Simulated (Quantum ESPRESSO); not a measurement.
**Grüneisen parameters and expansion of CaS (Fm-3m)**

Aim: how the vibrations of CaS shift with volume, and the expansion that follows.

Experimental results on record:
- heat capacity C_P per formula unit 47.4 J/mol/K near room temperature (given in “High-Throughput Prediction of Finite-Temperature Properties using the Quasi-Harmonic Approximation”, 2016, arXiv:1603.06924)

Main program and level: Quantum ESPRESSO 7.5; DFT LDA, scalar-relativistic, plane waves, PseudoDojo norm-conserving pseudopotentials.

The database entry behind the starting cell differs from later determinations by our own check (0.1 to 0.3 % short, probably kX units), so it need not match the best structure at ambient conditions.

**1. Set-up**

It takes space group Fm-3m (No. 225, cubic). The conventional cell has a = 5.686 Å, b = 5.686 Å, c = 5.686 Å, α = 90.00°, β = 90.00°, γ = 90.00°. Nearest to Ca lie 6 S at 2.84 Å. S has 6 Ca at 2.84 Å nearest. Farther neighbours and most contacts between anions are not listed.

**2. Probe on a coarse mesh**

Before spending time, one coarse run tells the gap and the pressure of the starting cell.

The input, probe.in:

```
&control
   calculation = 'scf'
   prefix = 'x'
   outdir = './tmp'
   pseudo_dir = './pseudo'
   tprnfor = .true.
   tstress = .true.
   verbosity = 'high'
/
&system
   ibrav = 0
   nat = 2
   ntyp = 2
   ecutwfc = 72.0
   occupations = 'smearing'
   smearing = 'gaussian'
   degauss = 0.01
/
&electrons
   conv_thr = 1.0d-07
   mixing_beta = 0.7
   electron_maxstep = 100
/
ATOMIC_SPECIES
 Ca     40.0780  Ca.upf
 S      32.0600  S.upf
CELL_PARAMETERS angstrom
     0.000000000    2.843000000    2.843000000
     2.843000000    0.000000000    2.843000000
     2.843000000    2.843000000    0.000000000
ATOMIC_POSITIONS crystal
 Ca     0.000000000   0.000000000   0.000000000
 S      0.500000000   0.500000000   0.500000000
K_POINTS automatic
 6 6 6 0 0 0
```

Started as:

```bash
OMP_NUM_THREADS=1 mpirun -n 8 pw.x -nk 8 -in probe.in > probe.out
```

Output:

```text
Program PWSCF v.7.5

     This program is part of the open-source Quantum ESPRESSO suite
     for quantum simulation of materials; please cite
         "P. Giannozzi et al., J. Phys.:Condens. Matter 21 395502 (2009);
         "P. Giannozzi et al., J. Phys.:Condens. Matter 29 465901 (2017);
         "P. Giannozzi et al., J. Chem. Phys. 152 154105 (2020);
     in publications or presentations arising from this work. More details at

     Message from routine setup:
     using ibrav=0 with symmetry is DISCOURAGED, use correct ibrav instead

     G-vector sticks info
     --------------------
     sticks:   dense  smooth     PW     G-vecs:    dense   smooth      PW
     Sum        1147    1147    349                25605    25605    4111

     Using Slab Decomposition

     bravais-lattice index     =            0
     lattice parameter (alat)  =       7.5979  a.u.
     unit-cell volume          =     310.1396 (a.u.)^3
     number of atoms/cell      =            2
     number of atomic types    =            2
     number of electrons       =        16.00
     number of Kohn-Sham states=           12
     kinetic-energy cutoff     =      72.0000  Ry
     charge density cutoff     =     288.0000  Ry
     scf convergence threshold =      1.0E-07
     mixing beta               =       0.7000
     number of iterations used =            8  plain     mixing
     Exchange-correlation= SLA  PW   NOGX NOGC
                           (   1   4   0   0   0   0   0)

     celldm(1)=   7.597850  celldm(2)=   0.000000  celldm(3)=   0.000000
     celldm(4)=   0.000000  celldm(5)=   0.000000  celldm(6)=   0.000000

     crystal axes: (cart. coord. in units of alat)
               a(1) = (   0.000000   0.707107   0.707107 )
               a(2) = (   0.707107   0.000000   0.707107 )
               a(3) = (   0.707107   0.707107   0.000000 )

     reciprocal axes: (cart. coord. in units 2 pi/alat)
               b(1) = ( -0.707107  0.707107  0.707107 )
               b(2) = (  0.707107 -0.707107  0.707107 )
               b(3) = (  0.707107  0.707107 -0.707107 )

     PseudoPot. # 1 for Ca read from file:
     ./pseudo/Ca.upf
     Pseudo is Norm-conserving + core correction, Zval = 10.0
     Using radial grid of 1724 points,  6 beta functions with:
                l(1) =   0
                l(2) =   0
                l(3) =   1
                l(4) =   1
                l(5) =   2
                l(6) =   2

     PseudoPot. # 2 for S  read from file:
     ./pseudo/S.upf
     Pseudo is Norm-conserving + core correction, Zval =  6.0
     Using radial grid of 1132 points,  6 beta functions with:
                l(1) =   0
                l(2) =   0
                l(3) =   1
                l(4) =   1
                l(5) =   2
                l(6) =   2

     atomic species   valence    mass     pseudopotential
     Ca               10.00    40.07800     Ca( 1.00)
     S                 6.00    32.06000     S ( 1.00)

     48 Sym. Ops., with inversion, found

                                    s                        frac. trans.

      isym =  1     identity

 cryst.   s( 1) = (     1          0          0      )
                  (     0          1          0      )
                  (     0          0          1      )

 cart.    s( 1) = (  1.0000000 -0.0000000  0.0000000 )
                  ( -0.0000000  1.0000000  0.0000000 )
                  ( -0.0000000  0.0000000  1.0000000 )

      isym =  2     180 deg rotation - cart. axis [0,0,1]

 cryst.   s( 2) = (     0          1         -1      )
                  (     1          0         -1      )
                  (     0          0         -1      )

 cart.    s( 2) = ( -1.0000000  0.0000000  0.0000000 )
                  (  0.0000000 -1.0000000  0.0000000 )
                  (  0.0000000 -0.0000000  1.0000000 )

      isym =  3     180 deg rotation - cart. axis [0,1,0]

 cryst.   s( 3) = (     0         -1          1      )
                  (     0         -1          0      )
                  (     1         -1          0      )

 cart.    s( 3) = ( -1.0000000 -0.0000000 -0.0000000 )
                  (  0.0000000  1.0000000 -0.0000000 )
                  (  0.0000000  0.0000000 -1.0000000 )

      isym =  4     180 deg rotation - cart. axis [1,0,0]

 cryst.   s( 4) = (    -1          0          0      )
                  (    -1          0          1      )
                  (    -1          1          0      )

 cart.    s( 4) = (  1.0000000  0.0000000 -0.0000000 )
                  ( -0.0000000 -1.0000000 -0.0000000 )
                  ( -0.0000000 -0.0000000 -1.0000000 )

      isym =  5     180 deg rotation - cart. axis [1,1,0]

 cryst.   s( 5) = (    -1          0          1      )
[...]
cart.    s( 5) = ( -0.0000000  1.0000000 -0.0000000 )
[...]
isym =  6     180 deg rotation - cart. axis [1,-1,0]

 cryst.   s( 6) = (     0         -1          0      )
[...]
cart.    s( 6) = (  0.0000000 -1.0000000 -0.0000000 )
[...]
isym =  7      90 deg rotation - cart. axis [0,0,-1]

 cryst.   s( 7) = (     0          1          0      )
[...]
cart.    s( 7) = (  0.0000000  1.0000000  0.0000000 )
[...]
isym =  8      90 deg rotation - cart. axis [0,0,1]

 cryst.   s( 8) = (     1          0         -1      )
[...]
cart.    s( 8) = ( -0.0000000 -1.0000000  0.0000000 )
[...]
isym =  9     180 deg rotation - cart. axis [1,0,1]

 cryst.   s( 9) = (    -1          1          0      )
[...]
cart.    s( 9) = (  0.0000000  0.0000000  1.0000000 )
[...]
isym = 10     180 deg rotation - cart. axis [-1,0,1]

 cryst.   s(10) = (     0          0         -1      )
[...]
cart.    s(10) = ( -0.0000000  0.0000000 -1.0000000 )
[...]
isym = 11      90 deg rotation - cart. axis [0,1,0]

 cryst.   s(11) = (     0          0          1      )
[...]
cart.    s(11) = ( -0.0000000 -0.0000000  1.0000000 )
[...]
isym = 12      90 deg rotation - cart. axis [0,-1,0]

 cryst.   s(12) = (     1         -1          0      )
[...]
cart.    s(12) = (  0.0000000 -0.0000000 -1.0000000 )
[...]
isym = 13     180 deg rotation - cart. axis [0,1,1]

 cryst.   s(13) = (     1          0          0      )
[...]
cart.    s(13) = ( -1.0000000  0.0000000 -0.0000000 )
[...]
10.8831  11.7558  11.8855  11.8855

     occupation numbers
     1.0000   1.0000   1.0000   1.0000   1.0000   1.0000   1.0000   1.0000
     0.0000   0.0000   0.0000   0.0000

          k = 0.2357 0.0000-0.0000 (  3207 PWs)   bands (ev):

   -32.9655 -14.2283 -14.1990 -14.1990  -5.2242   4.4957   5.5324   5.5324
     9.2321  10.4151  10.7700  10.7745

     occupation numbers
     1.0000   1.0000   1.0000   1.0000   1.0000   1.0000   1.0000   1.0000
     0.0000   0.0000   0.0000   0.0000

          k = 0.3536 0.1179-0.1179 (  3198 PWs)   bands (ev):

   -32.9603 -14.2909 -14.2091 -14.2080  -4.9345   3.6285   4.9246   5.1256
     9.3245  11.2219  11.2682  11.7918

     occupation numbers
     1.0000   1.0000   1.0000   1.0000   1.0000   1.0000   1.0000   1.0000
     0.0000   0.0000   0.0000   0.0000

          k =-0.2357-0.4714 0.4714 (  3201 PWs)   bands (ev):

   -32.9561 -14.3413 -14.2225 -14.2097  -4.6670   3.0207   4.4460   4.7492
    10.2150  11.7899  12.0142  12.2899

     occupation numbers
     1.0000   1.0000   1.0000   1.0000   1.0000   1.0000   1.0000   1.0000
     0.0000   0.0000   0.0000   0.0000

          k =-0.1179-0.3536 0.3536 (  3202 PWs)   bands (ev):

   -32.9571 -14.3297 -14.2291 -14.2003  -4.7125   3.1279   4.5456   4.7121
    10.6500  11.2984  11.6777  12.0134

     occupation numbers
     1.0000   1.0000   1.0000   1.0000   1.0000   1.0000   1.0000   1.0000
     0.0000   0.0000   0.0000   0.0000

          k = 0.0000-0.2357 0.2357 (  3206 PWs)   bands (ev):

[...]
occupation numbers
[...]
k = 0.4714 0.0000-0.0000 (  3210 PWs)   bands (ev):

[...]
occupation numbers
[...]
k =-0.1179-0.5893 0.5893 (  3205 PWs)   bands (ev):

[...]
occupation numbers
[...]
k =-0.0000-0.4714 0.4714 (  3210 PWs)   bands (ev):

[...]
occupation numbers
[...]
k =-0.7071 0.0000 0.0000 (  3250 PWs)   bands (ev):

   -32.9532 -14.3181 -14.2383 -14.2383  -4.8153   3.5324   5.0369   5.0369
     8.0010  11.3244  11.6379  12.5041

     occupation numbers
     1.0000   1.0000   1.0000   1.0000   1.0000   1.0000   1.0000   1.0000
     0.0000   0.0000   0.0000   0.0000

          k =-0.2357-0.4714 0.7071 (  3201 PWs)   bands (ev):

   -32.9562 -14.3079 -14.2434 -14.2153  -4.7613   3.4167   4.5837   4.7179
     9.6202  11.3940  11.8862  12.0544

     occupation numbers
     1.0000   1.0000   1.0000   1.0000   1.0000   1.0000   1.0000   1.0000
     0.0000   0.0000   0.0000   0.0000

          k =-0.1179-0.3536 0.5893 (  3190 PWs)   bands (ev):

   -32.9541 -14.3114 -14.2588 -14.2255  -4.6735   3.4654   4.1678   4.5817
    10.5787  10.6985  12.1835  12.3387

     occupation numbers
     1.0000   1.0000   1.0000   1.0000   1.0000   1.0000   1.0000   1.0000
     0.0000   0.0000   0.0000   0.0000

          k =-0.7071 0.2357 0.0000 (  3202 PWs)   bands (ev):

   -32.9531 -14.2981 -14.2582 -14.2464  -4.7244   3.7498   4.4128   4.4342
     9.3451  11.5934  11.5974  12.2471

     occupation numbers
     1.0000   1.0000   1.0000   1.0000   1.0000   1.0000   1.0000   1.0000
     0.0000   0.0000   0.0000   0.0000

     the Fermi energy is     7.0872 ev

!    total energy              =     -99.79719429 Ry
     estimated scf accuracy    <       0.00000009 Ry
     smearing contrib. (-TS)   =      -0.00000000 Ry
     internal energy E=F+TS    =     -99.79719429 Ry

     The total energy is F=E-TS. E is the sum of the following terms:
     one-electron contribution =     -27.38307582 Ry
     hartree contribution      =      18.76060983 Ry
     xc contribution           =     -20.97366738 Ry
     ewald contribution        =     -70.20106092 Ry

     convergence has been achieved in   6 iterations

     Forces acting on atoms (cartesian axes, Ry/au):

     atom    1 type  1   force =     0.00000000    0.00000000    0.00000000
     atom    2 type  2   force =     0.00000000    0.00000000    0.00000000
     The non-local contrib.  to forces
     atom    1 type  1   force =     0.00000000    0.00000000   -0.00000000
     atom    2 type  2   force =     0.00000000    0.00000000    0.00000000
     The ionic contribution  to forces
     atom    1 type  1   force =    -0.00000000   -0.00000000   -0.00000000
     atom    2 type  2   force =    -0.00000000    0.00000000   -0.00000000
     The local contribution  to forces
     atom    1 type  1   force =     0.00000000    0.00000000    0.00000000
     atom    2 type  2   force =     0.00000000    0.00000000    0.00000000
     The core correction contribution to forces
     atom    1 type  1   force =     0.00000000    0.00000000   -0.00000000
     atom    2 type  2   force =     0.00000000   -0.00000000    0.00000000
     The Hubbard contrib.    to forces
     atom    1 type  1   force =     0.00000000    0.00000000    0.00000000
     atom    2 type  2   force =     0.00000000    0.00000000    0.00000000
     The SCF correction term to forces
     atom    1 type  1   force =     0.00000000    0.00000000    0.00000000
     atom    2 type  2   force =    -0.00000000    0.00000000    0.00000000

     Total force =     0.000000     Total SCF correction =     0.000000

     Computing stress (Cartesian axis) and pressure

          total   stress  (Ry/bohr**3)                   (kbar)     P=      -38.99
  -0.00026506   0.00000000   0.00000000          -38.99        0.00        0.00
   0.00000000  -0.00026506   0.00000000            0.00      -38.99        0.00
   0.00000000   0.00000000  -0.00026506            0.00        0.00      -38.99

     kinetic stress (kbar)  10847.87     -0.00     -0.00
                               -0.00  10847.87     -0.00
                               -0.00     -0.00  10847.87

     local   stress (kbar)  -5756.09     -0.00     -0.00
                               -0.00  -5756.09     -0.00
                               -0.00     -0.00  -5756.09

     nonloc. stress (kbar)   5690.27     -0.00     -0.00
                               -0.00   5690.27     -0.00
                               -0.00     -0.00   5690.27

     hartree stress (kbar)   2966.17      0.00      0.00
                                0.00   2966.17      0.00
                                0.00      0.00   2966.17

     exc-cor stress (kbar)    432.48      0.00      0.00
                                0.00    432.48      0.00
                                0.00      0.00    432.48

     corecor stress (kbar)  -3120.45     -0.00     -0.00
                               -0.00  -3120.45     -0.00
                               -0.00     -0.00  -3120.45

     ewald   stress (kbar) -11099.23     -0.00      0.00
                               -0.00 -11099.23      0.00
                                0.00      0.00 -11099.23

     hubbard stress (kbar)      0.00      0.00      0.00
                                0.00      0.00      0.00
                                0.00      0.00      0.00

     DFT-D   stress (kbar)      0.00      0.00      0.00
[...]
XDM     stress (kbar)      0.00      0.00      0.00
[...]
dft-nl  stress (kbar)      0.00      0.00      0.00
                                0.00      0.00      0.00
                                0.00      0.00      0.00

     TS-vdW  stress (kbar)      0.00      0.00      0.00
                                0.00      0.00      0.00
                                0.00      0.00      0.00

     MDB     stress (kbar)      0.00      0.00      0.00
                                0.00      0.00      0.00
                                0.00      0.00      0.00

     3D-RISM stress (kbar)      0.00      0.00      0.00
                                0.00      0.00      0.00
                                0.00      0.00      0.00

     Writing all to output data dir ./tmp/x.save/ :
     XML data file, charge density, pseudopotentials, collected wavefunctions

   JOB DONE.
```

The job ended after 2.7 s (8 MPI ranks of Arm Neoverse V1, shared host; 21 s of CPU time).

This step gave:

```yaml
volume_per_atom: 22.98 Å³
pressure: -3.899 GPa
gap_on_the_k_mesh: 2.140 eV
```

The start is under -3.9 GPa at this level and looks like an insulator or semiconductor on this mesh.

(Continued in part 2 of 8.)

[Logs are printed without paths, hosts, clocks, repeated set-up lines and the standing remarks that a program may print on its own settings, such as how far it seeks lower states.]

[Hosts, paths, dates, database ids (printed as entryN), source tags and the programs' standing remarks are cut or masked in the printed files.]

[A step with changed settings may run another functional than the one named; its input shows which.]

[Of the runs on displaced cells, only some may be shown.]
